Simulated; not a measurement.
# Hf_Sr in SrO (Fm-3m), charge +1, part 2 of 2

One charge state (+1) of a substitutional impurity in SrO (Fm-3m), run in a cell of 54 host atoms with 1 Sr taken out and 1 Hf put in.

Plane-wave PAW DFT, r2SCAN; relaxation and single points of a defect supercell at fixed charge in a uniform background.

So far: Set-up; Relaxing the atoms, r2SCAN.

### Step 3. Single point

Level of this step: plane-wave PAW DFT, r2SCAN; single point of a charged defect supercell on the structure relaxed with r2SCAN; PAW set soft_1.

Defect states can disperse in a cell of this size, so the energy is taken again at a 2×2×2 shifted mesh, on the relaxed structure. This run also reports how far each state near the gap is spread, and the spin density at the nuclei.

The sampling is now a 2×2×2 shifted mesh.

qp1_M1.point/input.yaml reads:

```yaml
crystal:
  checkpoint: "../qp1_M1.relax.run"
  host: checkpoint
total_charge: 1
basis:
  ecutwfc: 500
  xc_grid: 2
hamiltonian:
  xc: r2scan
  pseudopotentials: { kind: paw, paw: { folder: soft_1 } }
kpoints:
  mp_grid: { grid: [2, 2, 2], shift: [0.5, 0.5, 0.5] }
magnetization:
  spin_polarized: true
  initial_magnetization: 1
  spin_locking: { lock_magnetization: hard }
scf:
  occupations: { method: fermi_dirac, width: 0.01 }
  max_iter: 100
output:
  forces: true
  eigenvalues: true
  charged_corrections:
    epsilon: 3.86
    static_epsilon: 21.43
    defect_position: [0.5, 0.5, 0.5]
  eigenstates: { localisation: true }
  populations: true
  efg: {}
  band_densities: [{ bands: [v1, v1] }, { bands: [c1, c1] }]
  write_density: true
  write_potential: true
  volumetric_format: npy
checkpoint:
  read: "../qp1_M1.relax.run"
  write: "../qp1_M1.point.run"
  compress: false
  write_wavefunctions: false
  write_every: 100000
```

Command:

```sh
$ dft run input.yaml --threads 4 --pin off --max-ram 15073MiB --backend cpu --events-out ev --progress --plain --runs-dir out
```

Numbers of over 12 decimals in the logs are rounded to 6 here.

What it wrote:

```text
[...]
crystal.checkpoint: the structure is that of <dir>, a `relax` run, at its step 12: its result, under r2scan at a charge of 1 e; 54 atoms read, 0 with a starting moment; crystal.structure_sha256 for this input is
Sr, Hf: output.efg is read without spin–orbit coupling, which moves field gradients at and beside such atoms by some per cent and up to a factor of two; PAW files take it under magnetization.noncollinear and magnetization.spin_orbit
[...]
Crystal: 54 atoms, lattice volume = 927.516 Å³
Basis set: ecut = 500 eV, 23505 PW (Γ), exchange–correlation on 160×160×160 points (8 copies of the dense FFT grid, shifted against one another)
Bands: 278, of which v1, the nominal top of the filled ones, is band 224 counted from 1 (223 counted from 0)
Symmetry: 1 space group operations
[...]
k-points: 4 of 8 (time reversal used)
[...]
Stability of the state it starts from, as read at its close in the collinear treatment: not read, because the mixer in use, unlike msr1, does not test its closes by its own steps (another_mixer); its run was given moments
Starting moments: Σ|m| = 1 μB on 54 of 54 sites; this step starts from the density that it was given
[...]
SCF iter  10: F=-123619.494384 eV  HF=-123619.494384 eV  |F-HF|=2.56e-9  |Δ(HF+E_count)|=   4.59e-8  Δρ=9.62e-7 (↑9.60e-7 ↓9.62e-7)  dr2=1.70e-8  dr2_τ=4.77e-10  dr2_m=7.84e-11  M=1.000 μB ∫|m|=1.133 μB  ethr=1.63e-11  ⟨swp⟩=9.2  Hψ=14261  notcnv=0
SCF 1 converged in 10 iterations: F = -123619.494384 eV  dr2 = 1.70e-8
[...]
this state was not tested for a lower state beside it, because the mixer in use, unlike msr1, does not test its closes by its own steps (another_mixer; see scf.mixing.algorithm and scf.lower_state_search)
SCF converged after 10 iterations
Magnetization: 1.0000 μB (224.0000 up, 223.0000 down)
Absolute magnetization: 1.1277 μB (∫|ρ↑−ρ↓|, with the PAW one-centre terms)
[...]
Per-site moments (μB) at R_I (Å): [(0.00718565, 1.063628), (-0.00201828, 1.051205), (0.00753447, 1.063433), [... 51 left out ...]
Free energy (F): -123619.494384 eV
[...]
Internal energy: -123619.492448 eV  (E = F + TS)
E sigma→0 (E₀):  -123619.493416 eV
Entropy (-TS):   -0.001936 eV (-0.036 meV/atom)
Fermi energy:    11.715979 (↑ 11.802555, ↓ 9.631227) eV
[...]
--- Forces (eV/Å), atoms counted from 1 ---
  atom   1  Sr     0.00167951    -0.00155733     0.00768907
  atom   2  O      0.00383520    -0.00294160     0.00442705
  [... 24 atoms left out ...]
  atom  27  Hf    -0.01081239     0.00714196    -0.01127513
  [... 1 atom left out ...]
  atom  29  Sr     0.04741130    -0.03723923     0.01489038
  atom  30  O     -0.02725759     0.02818569     0.01211666
  [... 3 atoms left out ...]
  atom  34  O      0.04493643    -0.00372206    -0.01396931
  [... 1 atom left out ...]
  atom  36  O      0.01422263    -0.04769468     0.01872834
  [... 2 atoms left out ...]
  atom  39  Sr    -0.01357772     0.01348751    -0.00491487
  [... 5 atoms left out ...]
  atom  45  Sr     0.05475542     0.04692599    -0.04246778
  atom  46  O     -0.00066616     0.00368787     0.02459468
  [... 1 atom left out ...]
  atom  48  O      0.00489285    -0.00103201    -0.02449623
  [... 3 atoms left out ...]
  atom  52  O     -0.02823721     0.01710569    -0.00804962
  [... 2 atoms left out ...]
  max |Σ_I F_I| component: 1.34e-3 eV/Å
--- PAW observables at the nuclei: V_zz in 10²¹ V/m², potentials from the cell's mean, atoms counted from 1 ---
  [... 52 lines on atoms farther from the defect left out ...]
  atom  27  Hf V_zz =    +0.620427   η = 0.7212   by run symmetry: allowed
            electrostatic potential = -14180.170029 V   contact ρ = 8672065.912253 e/Å³   contact ρ_s (e/Å³): all electrons -0.240024, valence -0.271114
  [... 2 lines on atoms farther from the defect left out ...]
  atom  29  Sr V_zz =    +5.124739   η = 0.0444   by run symmetry: allowed
[...]
atom  30  O  V_zz =    +2.126423   η = 0.0520   by run symmetry: allowed
[...]
atom  34  O  V_zz =    +2.068054   η = 0.0396   by run symmetry: allowed
[...]
atom  36  O  V_zz =    +2.047064   η = 0.0472   by run symmetry: allowed
[...]
atom  39  Sr V_zz =    +5.241172   η = 0.1241   by run symmetry: allowed
[...]
atom  45  Sr V_zz =    +5.118078   η = 0.0344   by run symmetry: allowed
[...]
atom  46  O  V_zz =    +2.081961   η = 0.0639   by run symmetry: allowed
[...]
atom  48  O  V_zz =    +2.090734   η = 0.0618   by run symmetry: allowed
[...]
atom  52  O  V_zz =    +2.099634   η = 0.0477   by run symmetry: allowed
[...]
--- Charged-cell corrections in eV (Makov–Payne, q = +1.000 e, ε = 3.860 of the electrons, 21.430 with the ions) ---
[...]
E_corr1          = +0.552417  (monopole, q²α_M/2εL)
  F Makov-Payne    = n/a  (the rows are of the electrons' constant alone; dft place-levels tells what screens the charge)
[...]
--- Band table (eV; the first three rows and the last of 8) ---
[...]
[... further k-points left out ...]
--- Löwdin populations: 54 sites ---
  site symbol       q [e]    m [muB]
     0     Sr      8.3308     0.0009
     1      O      7.3584    -0.0036
  [... 24 atoms left out ...]
    26     Hf     24.7341     0.0504
  [... 1 atom left out ...]
    28     Sr      8.3213     0.0033
    29      O      7.1518    -0.0009
  [... 3 atoms left out ...]
    33      O      7.1494    -0.0009
  [... 1 atom left out ...]
    35      O      7.1485    -0.0009
  [... 2 atoms left out ...]
    38     Sr      8.3205     0.0028
  [... 5 atoms left out ...]
    44     Sr      8.3217     0.0036
    45      O      7.1507    -0.0009
  [... 1 atom left out ...]
    47      O      7.1508    -0.0009
  [... 3 atoms left out ...]
    51      O      7.1506    -0.0009
  [... 2 atoms left out ...]
  spilling = 0.018326 (of n_electrons = 447.000000)
--- Band densities, each state counted as filled ---
  window                                       electrons  max residual (eV)  cut levels
  bands: [v1, v1]                    1.000000 + 1.000000             3.6e-4           0
  bands: [c1, c1]                    1.000000 + 1.000000             4.3e-4           0
```

Wall time 3.3 min (4 threads of Intel Xeon 6975P-C (Granite Rapids), shared host); peak memory 6.8 GiB; 11 min of CPU time.

Under r2SCAN at a 2×2×2 shifted mesh the largest force component on this structure is 0.08 eV/Å.

States next to the filling edge at the first k-point, on the run's own zero (eigenstates.tsv). The participation number counts the atoms that a state is spread over, of 54; bands count from 0.

| spin | band | energy (eV) | occupation | participation | largest share on | share |
| --- | --- | --- | --- | --- | --- | --- |
| down | 217 | 7.518 | 1.00 | 18.3 | O42 | 0.10 |
| down | 218 | 7.526 | 1.00 | 15.2 | O54 | 0.13 |
| down | 219 | 7.532 | 1.00 | 17.6 | O50 | 0.10 |
| down | 220 | 7.534 | 1.00 | 13.6 | O54 | 0.13 |
| down | 221 | 7.616 | 1.00 | 18.9 | O28 | 0.08 |
| down | 222 | 7.619 | 1.00 | 18.9 | O28 | 0.08 |
| down | 223 | 11.843 | 0.00 | 45.0 | Sr5 | 0.04 |
| down | 224 | 11.868 | 0.00 | 45.1 | Sr17 | 0.04 |
| down | 225 | 11.933 | 0.00 | 44.4 | Sr5 | 0.04 |
| down | 226 | 12.211 | 0.00 | 49.7 | Sr17 | 0.03 |
| down | 227 | 12.367 | 0.00 | 47.4 | Sr35 | 0.03 |
| up | 218 | 7.526 | 1.00 | 15.1 | O54 | 0.13 |
| up | 219 | 7.532 | 1.00 | 17.5 | O50 | 0.10 |
| up | 220 | 7.534 | 1.00 | 13.6 | O54 | 0.13 |
| up | 221 | 7.617 | 1.00 | 18.9 | O28 | 0.08 |
| up | 222 | 7.620 | 1.00 | 18.9 | O28 | 0.08 |
| up | 223 | 11.784 | 0.87 | 44.7 | Sr5 | 0.04 |
| up | 224 | 11.822 | 0.13 | 44.8 | Sr37 | 0.04 |
| up | 225 | 11.890 | 0.00 | 43.9 | Sr5 | 0.04 |
| up | 226 | 12.165 | 0.00 | 49.5 | Sr17 | 0.03 |
| up | 227 | 12.335 | 0.00 | 47.3 | Sr35 | 0.03 |
| up | 228 | 12.364 | 0.00 | 46.6 | Sr25 | 0.03 |

Valence electrons by atom (Löwdin), nearest atoms first, with the excess over far atoms of the same element, which can also hold differences between inequivalent host sites (the log counts sites from 0):

| atom | distance from the centre (Å) | electrons | excess |
| --- | --- | --- | --- |
| Hf27 | 0.00 | 24.734 | - |
| O48 | 2.17 | 7.151 | -0.215 |
| O36 | 2.17 | 7.149 | -0.218 |
| O46 | 2.17 | 7.151 | -0.216 |
| O52 | 2.17 | 7.151 | -0.216 |
| O34 | 2.17 | 7.149 | -0.217 |
| O30 | 2.18 | 7.152 | -0.214 |
| Sr39 | 3.63 | 8.320 | -0.007 |

The atoms' spheres hold 0.24 of the 1 μB, none over 0.02 μB.

Contact couplings A = (2/3) μ0 ge μB gN μN ρs / (2S h), for each element's most abundant magnetic isotope:

| atom | isotope | distance from the centre (Å) | contact spin density (e/Å³) | A (MHz) |
| --- | --- | --- | --- | --- |
| Hf27 | 177Hf | 0.00 | -0.240 | -6.5 |
| Sr5 | 87Sr | 5.19 | -0.0970 | 2.8 |
| Sr49 | 87Sr | 5.19 | -0.0966 | 2.8 |
| Sr41 | 87Sr | 5.19 | -0.0943 | 2.7 |
| Sr13 | 87Sr | 5.19 | -0.0941 | 2.7 |
| Sr37 | 87Sr | 5.19 | -0.0939 | 2.7 |
| Sr17 | 87Sr | 5.19 | -0.0936 | 2.7 |
| O2 | 17O | 7.74 | -0.0177 | 1.6 |
| Sr35 | 87Sr | 6.31 | -0.0543 | 1.6 |
| Sr7 | 87Sr | 6.31 | -0.0539 | 1.6 |

Spin density in the ac plane at fractional y = 0.500, through the centre, with atoms of Sr and Hf within 0.45 Å of it.

Ten even steps from '0' (-0.42 × 1e-3 e/Å³) to '9' (5.64 × 1e-3 e/Å³), each cell a mean:
```
2222222222222222222222333322222
2222222222333322222222234322222
2222123322234411222222222122222
2222002332223410023222331002322
2233213432112343124332233101232
2223334532111134434433333333322
2222222221111112222333332233322
2222221111112211111223333222222
2233321111223332211112344322222
2234432111235676421111235422222
2222233311247966652111232222222
2232004531236953476321244001332
2233101432113564489521235300222
2222223332111247888532112333222
2222223432111123554321111235432
2222222333211111222211111234432
2222222333322111111111111234443
3332333233333233211111233344444
3442123323345424421111245335543
2332001332233410133222232002433
2223200343222210025433445200222
2222332333222222224444445422222
2222222222222222222333443322222
2222222222222222222223333222222
```
Columns run along a (10.9 Å), rows up along c (10.9 Å). Atoms in or near the plane, at fractional coordinates: Sr at (0.17, 0.17), Sr at (0.17, 0.50), Sr at (0.17, 0.83), Sr at (0.50, 0.17), Hf at (0.50, 0.50), Sr at (0.50, 0.83), Sr at (0.83, 0.17), Sr at (0.83, 0.50), Sr at (0.83, 0.83).

Valence density in the ac plane at fractional y = 0.500, through the centre, with atoms of Sr and Hf within 0.45 Å of it. It is the smooth field of the valence electrons, not physical close to the nuclei.

Values in e/Å³, 13 rows by 16 columns, each cell a mean:
```
 0  0  0  0  0  0  0  0  0  0  0  0  0  0  0  0
 0  1  2  1  0  0  1  2  2  0  0  0  2  2  1  0
 0  1  2  2  1  0  0  2  2  1  0  0  1  2  2  0
 0  0  0  1  0  0  0  0  1  0  0  0  0  0  1  0
 0  0  0  0  0  0  0  0  0  0  0  0  0  0  0  0
 0  1  2  1  0  0  1  6  3  0  0  0  2  1  0  0
 0  1  2  2  1  0  0 15 26  2  0  0  2  2  2  0
 0  0  1  1  0  0  0  1  3  1  0  0  0  1  1  0
 0  0  0  0  0  0  0  0  0  0  0  0  0  0  0  0
 0  1  1  0  0  0  0  1  1  0  0  0  1  1  0  0
 0  1  2  2  0  0  1  2  2  1  0  0  2  2  1  0
 0  0  1  2  1  0  0  1  2  1  0  0  1  2  2  0
 0  0  0  0  0  0  0  0  0  0  0  0  0  0  0  0
```
Columns run along a (10.9 Å), rows up along c (10.9 Å). Atoms in or near the plane, at fractional coordinates: Sr at (0.17, 0.17), Sr at (0.17, 0.50), Sr at (0.17, 0.83), Sr at (0.50, 0.17), Hf at (0.50, 0.50), Sr at (0.50, 0.83), Sr at (0.83, 0.17), Sr at (0.83, 0.50), Sr at (0.83, 0.83).

Electrostatic potential energy in the ac plane at fractional y = 0.500, through the centre, with atoms of Sr and Hf within 0.45 Å of it. With pseudopotentials it is smooth inside the atoms' cores, unlike the true potential.

Ten even steps from '_' (-144 eV) to '@' (12 eV), each cell a mean:
```
@@@@@@@@@@@@@@@@@@@@@@@@@@@@@@@@@@@@@@@@@@@@@@@@@@@@@@@@@@@@@@
@@@@@@%%%%@@@@@@@@@@@@@@@@%%%%%%@@@@@@@@@@@@@@@@%%%%@@@@@@@@@@
@@@@%%**--==##@@@@@@@@@@@@##====**@@@@@@@@@@@@##==--++%%@@@@@@
@@@@%%++____::##@@@@@@@@@@##..__..**@@@@@@@@@@%%--____==%%@@@@
@@@@@@%%==__..++%%@@@@@@@@%%++..__--%%@@@@@@@@@@##--__::##@@@@
@@@@@@@@%%##**##%%@@@@@@@@@@@@##****%%@@@@@@@@@@@@%%****%%@@@@
@@@@@@@@@@@@@@@@@@@@@@@@@@@@@@@@@@@@@@@@@@@@@@@@@@@@@@@@@@@@@@
@@@@@@@@@@@@@@@@@@@@@@@@@@@@@@@@@@@@@@@@@@@@@@@@@@@@@@@@@@@@@@
@@@@@@@@@@@@@@@@@@@@@@@@@@@@@@@@@@@@@@@@@@@@@@@@@@@@@@@@@@@@@@
@@@@@@%%%%@@@@@@@@@@@@@@@@%%%%%%@@@@@@@@@@@@@@@@%%%%@@@@@@@@@@
@@@@%%**--==##@@@@@@@@@@%%######%%%%@@@@@@@@@@##==--++%%@@@@@@
@@@@%%++____::##@@@@@@@@@@####%%%%##%%@@@@@@@@%%--____==%%@@@@
@@@@@@%%==....++%%@@@@@@@@%%##%%%%##%%@@@@@@@@@@##::__::##@@@@
@@@@@@@@%%##**##%%@@@@@@@@@@@@%%####%%@@@@@@@@@@@@%%****%%@@@@
@@@@@@@@@@@@@@@@@@@@@@@@@@@@@@@@@@@@@@@@@@@@@@@@@@@@@@@@@@@@@@
@@@@@@@@@@@@@@@@@@@@@@@@@@@@@@@@@@@@@@@@@@@@@@@@@@@@@@@@@@@@@@
@@@@@@@@@@@@@@@@@@@@@@@@@@@@@@@@@@@@@@@@@@@@@@@@@@@@@@@@@@@@@@
@@@@@@%%%%@@@@@@@@@@@@@@@@%%%%%%@@@@@@@@@@@@@@@@%%%%@@@@@@@@@@
@@@@%%++--==##@@@@@@@@@@@@##----**%%@@@@@@@@@@##==--++%%@@@@@@
@@@@%%++____::##@@@@@@@@@@##..__..**@@@@@@@@@@%%--____==%%@@@@
@@@@@@%%==__..++%%@@@@@@@@@@**..__--%%@@@@@@@@@@##::__::##@@@@
@@@@@@@@%%##**##@@@@@@@@@@@@@@%%**##%%@@@@@@@@@@@@%%****%%@@@@
@@@@@@@@@@@@@@@@@@@@@@@@@@@@@@@@@@@@@@@@@@@@@@@@@@@@@@@@@@@@@@
@@@@@@@@@@@@@@@@@@@@@@@@@@@@@@@@@@@@@@@@@@@@@@@@@@@@@@@@@@@@@@
```
Columns run along a (10.9 Å; values clipped at the 3rd and 97th percentile), rows up along c (10.9 Å). Atoms in or near the plane, at fractional coordinates: Sr at (0.17, 0.17), Sr at (0.17, 0.50), Sr at (0.17, 0.83), Sr at (0.50, 0.17), Hf at (0.50, 0.50), Sr at (0.50, 0.83), Sr at (0.83, 0.17), Sr at (0.83, 0.50), Sr at (0.83, 0.83).

From the caveats of place-levels on the r2SCAN run of this state at a 2×2×2 shifted mesh, each cut to its opening words:

- charge +1 (1 μB): how wide its charge is, is not read beside other atoms or cores, and a band state would take no correction
- charge +1 (1 μB): its alignment with the host at atomic sites is doubtful: the cell is too small to show whether the defect's potential has decayed: take a larger one
- charge +1 (1 μB): its moments are held at its close (magnetization.spin_locking), by a field of 0.077 eV a Bohr magneton, and its energy and levels are of the state that this [...]
- charge +1 (1 μB): flagged: stability check not made

### Step 4. What came out

```json
{"charge": "+1", "total moment": "1.00 μB, locked in the input", "energy gained in the first finished relaxation of this state as set up": "3.23 eV, from the randomly displaced start", "largest displacement from the ideal sites": "0.41 Å", "neighbours of Hf27": "O 2.17, O 2.17, O 2.17, O 2.17, O 2.17, O 2.18 Å", "move of Hf27 off its site": "0.00 Å", "states at the filling edge": "filled in part"}
```

In words: At charge +1 the cell relaxes by 3.23 eV from its start (a figure that depends in part on that start) in its first finished relaxation; after the last one (r2SCAN) atoms stand up to 0.41 Å from the ideal sites. place-levels (r2SCAN) holds charge +1 at 1 μB, and puts (+2/+1) at 3.74 eV and (+1/0) at 3.86 eV (with band filling) (no change of the lowest state) above the valence top, with a gap of 3.80 eV. The energy fell by 3.227 eV from the randomly displaced start; against the sites as typed, O36 ends farthest off, by 0.41 Å, once the mean shift is taken out. Against a neutral run at the same places, place-levels reads the difference in charge as wide (3.70 Å where it is widest against the cell, wide from 1.55 Å); the carrier so read can be that of either run. Under r2SCAN at a 2×2×2 shifted mesh, some levels at the filling edge are filled in part, under a smearing of 0.01 eV. Under r2SCAN the spin or a carrier reads as spread out; as far as it is, those hyperfine couplings shrink as the cell grows and aren't those of a centre alone. What this leaves open: r2SCAN makes the gap too small and tends to spread out bound carriers; spin–orbit coupling, which can matter with heavy atoms, is left out.

[Logs are printed without paths, hosts, clocks, repeated set-up lines and the standing remarks that a program may print on its own settings, such as how far it seeks lower states.]

[Hosts, paths, dates, database ids (printed as entryN), source tags and the programs' standing remarks are cut or masked in the printed files.]

[A defect's name tells the site on which it was built; relaxed atoms can leave that site.]

[For some hosts the program warned that the k-mesh of the response run may be too coarse for force constants and the static dielectric constant; such warnings are not shown here.]
